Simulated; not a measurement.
# B_i (void) (−1) in a 54-atom cell of SiC (F-43m), part 2 of 2

Wanted: the geometry of B_i (void) at charge −1 in SiC (F-43m), and the states that it brings. We take a cell of 54 host atoms with 1 B put in.

Plane-wave PAW DFT, r2SCAN; relaxation and single points of a defect supercell at fixed charge in a uniform background.

So far. Step 2 (Geometry, r2SCAN): Among the atoms that came to bonding distance: C30–B55 1.60 Å (from 2.18); Si11–Si29 2.46 Å (from 3.08); Si23–Si29 2.46 Å (from 3.08).

### Step 3. Single point on the relaxed structure

Level of this step: plane-wave PAW DFT, r2SCAN; single point of a charged defect supercell on the structure relaxed with r2SCAN; PAW set soft_1.

This run also reports how far each state near the gap is spread.

Contents of qm1.point/input.yaml:

```yaml
crystal:
  checkpoint: "../qm1.relax.run"
  host: checkpoint
total_charge: -1
basis:
  ecutwfc: 500
  xc_grid: 2
hamiltonian:
  xc: r2scan
  pseudopotentials: { kind: paw, paw: { folder: soft_1 } }
kpoints:
  mp_grid: { grid: [2, 2, 2], shift: [0.5, 0.5, 0.5] }
scf:
  occupations: { method: fixed }
  max_iter: 60
output:
  forces: true
  eigenvalues: true
  charged_corrections:
    epsilon: 7.06
    static_epsilon: 10.43
    defect_position: [0.25, 0.25, 0.916667]
  eigenstates: { localisation: true }
  populations: true
  band_densities: [{ bands: [v1, v1] }, { bands: [c1, c1] }]
  write_density: true
  write_potential: true
  volumetric_format: npy
checkpoint:
  read: "../qm1.relax.run"
  write: "../qm1.point.run"
  compress: false
  write_wavefunctions: false
  write_every: 100000
```

Launch:

```sh
> dft run input.yaml --threads 4 --pin off --max-ram 7536MiB --backend cpu --events-out ev --progress --plain --runs-dir out
```

Numbers of over 12 decimals in the logs are rounded to 6 here.

Log:

```text
[...]
crystal.checkpoint: the structure is that of <dir>, a `relax` run, at its step 16: its result, under r2scan at a charge of -1 e; 55 atoms read, 0 with a starting moment; crystal.structure_sha256 for this input is
[...]
Crystal: 55 atoms, lattice volume = 558.142 Å³
Basis set: ecut = 500 eV, 14163 PW (Γ), exchange–correlation on 144×144×144 points (8 copies of the dense FFT grid, shifted against one another)
Bands: 165, of which v1, the nominal top of the filled ones, is band 110 counted from 1 (109 counted from 0)
Symmetry: 1 space group operations
[...]
k-points: 4 of 8 (time reversal used)
[...]
SCF iter   1: F=—  HF=-24204.085542 eV  |F-HF|=—  |Δ(HF+E_count)|=         —  Δρ=2.15e-6  dr2=1.42e-8  dr2_τ=3.64e-10  ethr=2.04e-11  ⟨swp⟩=3.0  Hψ=1540  notcnv=0
[...]
SCF iter   2: F=-24204.085542 eV  HF=-24204.085542 eV  |F-HF|=3.92e-9  |Δ(HF+E_count)|=   6.36e-9  Δρ=1.31e-6  dr2=5.37e-9  dr2_τ=1.09e-10  ethr=6.45e-12  ⟨swp⟩=7.0  Hψ=3188  notcnv=0
SCF 1 converged in 2 iterations: F = -24204.085542 eV  dr2 = 5.37e-9
[...]
SCF converged after 2 iterations
Free energy (F): -24204.085542 eV
[...]
Internal energy: -24204.085542 eV  (E = F + TS)
E sigma→0 (E₀):  -24204.085542 eV
Fermi energy:    11.206817 eV
[...]
--- Forces (eV/Å), atoms counted from 1 ---
  atom   1  Si    -0.00142958     0.00018546    -0.00086796
  atom   2  C     -0.00117298    -0.00129962     0.00093413
  [... 4 atoms left out ...]
  atom   7  Si     0.00528348     0.00161455    -0.00275854
  atom   8  C      0.00263023    -0.00108422     0.00059390
  [... 3 atoms left out ...]
  atom  12  C     -0.00312233    -0.00263774     0.00010145
  [... 6 atoms left out ...]
  atom  19  Si    -0.00291114     0.00080696    -0.00163166
  atom  20  C     -0.00139245     0.00092638     0.00113633
  [... 3 atoms left out ...]
  atom  24  C     -0.00087143    -0.00297016    -0.00011407
  atom  25  Si     0.00432616     0.00079442    -0.00206090
  [... 4 atoms left out ...]
  atom  30  C      0.00008524     0.00057563     0.00172885
  [... 24 atoms left out ...]
  atom  55  B     -0.00454612    -0.00149336    -0.00072877
  max |Σ_I F_I| component: 3.28e-3 eV/Å
--- Charged-cell corrections in eV (Makov–Payne, q = -1.000 e, ε = 7.060 of the electrons, 10.430 with the ions) ---
[...]
E_corr1          = +0.357746  (monopole, q²α_M/2εL)
  F Makov-Payne    = n/a  (the rows are of the electrons' constant alone; dft place-levels tells what screens the charge)
[...]
--- Band table (eV) ---
[...]
[... further k-points left out ...]
--- Löwdin populations: 55 sites ---
  site symbol       q [e]
     0     Si      2.9501
     1      C      4.9995
  [... 4 atoms left out ...]
     6     Si      2.9262
     7      C      4.9931
  [... 3 atoms left out ...]
    11      C      4.8212
  [... 6 atoms left out ...]
    18     Si      2.9262
    19      C      4.9931
  [... 3 atoms left out ...]
    23      C      4.8212
    24     Si      2.8992
  [... 4 atoms left out ...]
    29      C      4.8277
  [... 24 atoms left out ...]
    54      B      3.2885
  spilling = 0.011336 (of n_electrons = 220.000000)
--- Band densities, each state counted as filled ---
  window                                       electrons  max residual (eV)  cut levels
  bands: [v1, v1]                               2.000000             2.4e-9           0
  bands: [c1, c1]                               2.000000             1.7e-4           0
```

Wall time 29 s (4 threads of Arm Neoverse V1, shared host); peak memory 2.4 GiB.

States next to the filling edge at the first k-point, on the run's own zero (eigenstates.tsv). The participation number counts the atoms that a state is spread over, of 55; bands count from 0.

```
spin  band  energy (eV)  occupation  participation  largest share on  share
both   104        8.857        2.00           35.6               C32   0.06
both   105        8.922        2.00           29.9               C26   0.10
both   106        9.321        2.00           37.3               C26   0.06
both   107        9.369        2.00           38.2               C26   0.04
both   108       10.316        2.00           13.7               B55   0.22
both   109       10.829        2.00           15.0              Si29   0.20
both   110       12.379        0.00           47.0              Si17   0.04
both   111       12.421        0.00           49.6              Si17   0.03
both   112       12.645        0.00           46.7              Si53   0.04
both   113       12.941        0.00           47.1              Si17   0.04
both   114       12.992        0.00           47.2              Si29   0.05
```

Under r2SCAN at the first k-point of a 2×2×2 shifted mesh, the highest filled state is spread over 15 of 55 atoms, and the lowest empty one, 1.55 eV above it, is spread over 47 of 55 atoms.

Valence electrons by atom (Löwdin), nearest atoms first, with the excess over far atoms of the same element, which can also hold differences between inequivalent host sites (the log counts sites from 0):

```
atom  distance from the centre (Å)  electrons  excess
 B55                          0.83      3.288       -
 Si7                          1.79      2.926  -0.035
Si19                          1.80      2.926  -0.035
Si25                          1.90      2.899  -0.062
 C12                          2.11      4.821  -0.164
 C24                          2.12      4.821  -0.164
 C30                          2.14      4.828  -0.157
  C2                          2.23      4.999   0.015
```

Smooth density of the highest filled band in the ac plane at fractional y = 0.250, through the centre, with atoms of Si and B within 0.45 Å of it.

Values in Å⁻³, 13 rows by 16 columns, each cell a mean:
```
0.00 0.00 0.02 0.05 0.06 0.02 0.00 0.00 0.00 0.00 0.00 0.00 0.00 0.00 0.00 0.00
0.00 0.00 0.01 0.05 0.12 0.07 0.01 0.00 0.00 0.00 0.00 0.00 0.00 0.00 0.00 0.00
0.00 0.00 0.00 0.01 0.04 0.03 0.01 0.00 0.00 0.00 0.00 0.00 0.00 0.00 0.00 0.00
0.01 0.00 0.02 0.03 0.01 0.02 0.01 0.00 0.00 0.00 0.00 0.00 0.00 0.00 0.00 0.00
0.00 0.01 0.05 0.14 0.12 0.02 0.01 0.00 0.00 0.00 0.00 0.00 0.00 0.00 0.00 0.00
0.00 0.00 0.02 0.09 0.19 0.11 0.02 0.00 0.00 0.00 0.00 0.00 0.00 0.00 0.00 0.00
0.00 0.00 0.00 0.01 0.05 0.06 0.02 0.00 0.00 0.00 0.00 0.00 0.00 0.00 0.00 0.00
0.00 0.00 0.00 0.00 0.00 0.01 0.00 0.00 0.00 0.00 0.00 0.00 0.00 0.00 0.00 0.00
0.00 0.00 0.00 0.00 0.01 0.01 0.01 0.00 0.00 0.00 0.00 0.00 0.00 0.00 0.00 0.00
0.00 0.00 0.00 0.00 0.00 0.00 0.00 0.00 0.00 0.00 0.00 0.00 0.00 0.00 0.00 0.00
0.00 0.00 0.00 0.00 0.00 0.00 0.00 0.00 0.00 0.00 0.00 0.00 0.00 0.00 0.00 0.00
0.00 0.00 0.00 0.00 0.00 0.00 0.00 0.00 0.00 0.00 0.00 0.00 0.00 0.00 0.00 0.00
0.00 0.00 0.01 0.01 0.01 0.00 0.00 0.00 0.00 0.00 0.00 0.00 0.00 0.00 0.00 0.00
```
Columns run along a (9.2 Å), rows up along c (9.2 Å). Atoms in or near the plane, at fractional coordinates: Si at (0.31, 0.60), B at (0.30, 0.81).

Smooth density of the lowest empty band in the ac plane at fractional y = 0.250, through the centre, with atoms of Si and B within 0.45 Å of it.

Ten steps, logarithmic in the rise over the least value, from '0' (0.02 × 1e-2 Å⁻³) to '9' (3.40 × 1e-2 Å⁻³), each cell a mean:
```
54345676544566666543566666
54335788753456666643456666
54214799974234666653345666
54202589875223566653135666
65201579864333456653013566
65322479996334455653234455
44334568997435565432445554
53356777776435666534566676
65456888644345666544567777
75435799853345666543567777
65423678875345666532356777
65322367775335566531035677
65323345664234566531013567
54334555543334566532233456
33455666523445566534555555
54566677633566666534666666
64567777753566677644667777
64456777763466776653466777
64235667654246676653246666
54213566653234566653024566
54212456653113456642012456
54201245543223345541122344
33211223443444444321344443
43334444334555555423455555
```
Columns run along a (9.2 Å), rows up along c (9.2 Å). Atoms in or near the plane, at fractional coordinates: Si at (0.31, 0.60), B at (0.30, 0.81).

Electrostatic potential energy in the ac plane at fractional y = 0.250, through the centre, with atoms of Si and B within 0.45 Å of it. With pseudopotentials it is smooth inside the atoms' cores, unlike the true potential.

Values in eV, 13 rows by 16 columns, each cell a mean:
```
  1  -5   6  11   9   3  -3   5  11  11   7  -2   1   9  11  10
 11  10  10   8  -9  -7   7  11  12  11  11  11  11  11  11  11
  4  10  11   9  -5 -18  -1  11  12   7   2   7  12  12  10   4
-20  -5   8   6  -4  -2   6  12  12   5 -14 -16   4  11  10  -6
-11 -12   5   5 -18 -21  -5  10  12  10   1 -11  -1   9  11   5
  9   7  10  11   0 -17 -13   6  12  12  11   9   9  11  11  11
  8  12  12  12   9   5   5   9  11  10   8  10  12  12  10   6
-13   4  11  11   1  -9   1  10  12   7  -7  -6   8  12   8  -7
-16  -9   8  11   4 -15 -16   4  11   9  -5 -18  -4   9  10   1
  7   5   9  11  10   6   1   6  10  11   9   4   4   9  11  10
 10  12  12  11   9  10  11  12  12  10  10  11  12  12  11   9
 -6   5  12  10   0  -7   4  11  12   7  -3   1  10  12  10   0
-21 -15   7  11   2 -18 -16   5  11   8 -10 -19  -1  11  11  -1
```
Columns run along a (9.2 Å; values clipped at the 3rd and 97th percentile), rows up along c (9.2 Å). Atoms in or near the plane, at fractional coordinates: Si at (0.31, 0.60), B at (0.30, 0.81).

From the caveats of place-levels on the r2SCAN run of this state at a 2×2×2 shifted mesh, each cut to its opening words:

- charge −1: it parts from the run at its places by a charge that spreads by about 1.7 Å along one vector (1.3 Å or more is wide), by its potential at epsilon 7.06, taken [...]

### Step 4. Outcome

| Property | Result |
| --- | --- |
| charge | −1 |
| total moment | none, the run has no spin polarisation |
| energy gained in the first finished relaxation of this state as set up | 5.38 eV, from the start as set up |
| largest displacement from the places given at the start | 0.92 Å |
| neighbours of B55 | C 1.60, Si 1.89, C 1.91, C 1.91, Si 2.13, Si 2.31, Si 2.31 Å |
| highest filled state at the first k-point | spread over 15 of 55 atoms |
| lowest empty state at the first k-point | 1.55 eV above it, spread over 47 of 55 atoms |

**Reading.** At charge −1 the cell relaxes by 5.38 eV from its start (a figure that depends in part on that start) in its first finished relaxation; after the last one (r2SCAN) atoms stand up to 0.92 Å from the places given at the start; at the first k-point the highest filled state is spread over 15 of 55 atoms and the lowest empty one lies 1.55 eV above it. place-levels (r2SCAN) holds charge −1 at 0 μB (lowest) and 2 μB (0.56 eV over the lowest), and puts (0/−1) at 2.16 eV (with band filling) above the valence top, with a gap of 1.71 eV. The energy fell by 5.379 eV from the randomly displaced start; against the sites as typed, Si29 ends farthest off, by 0.92 Å, once the mean shift is taken out. B55 ends 0.83 Å from where it was put, so the defect's name tells the start alone. Against a neutral run at the same places, place-levels reads the difference in charge as wide (1.66 Å where it is widest against the cell, wide from 1.31 Å); the carrier so read can be that of either run. Limits: r2SCAN makes the gap too small and tends to spread out bound carriers.

[Logs are printed without paths, hosts, clocks, repeated set-up lines and the standing remarks that a program may print on its own settings, such as how far it seeks lower states.]

[Hosts, paths, dates, database ids (printed as entryN), source tags and the programs' standing remarks are cut or masked in the printed files.]

[A defect's name tells the site on which it was built; relaxed atoms can leave that site.]

[For some hosts the program warned that the k-mesh of the response run may be too coarse for force constants and the static dielectric constant; such warnings are not shown here.]
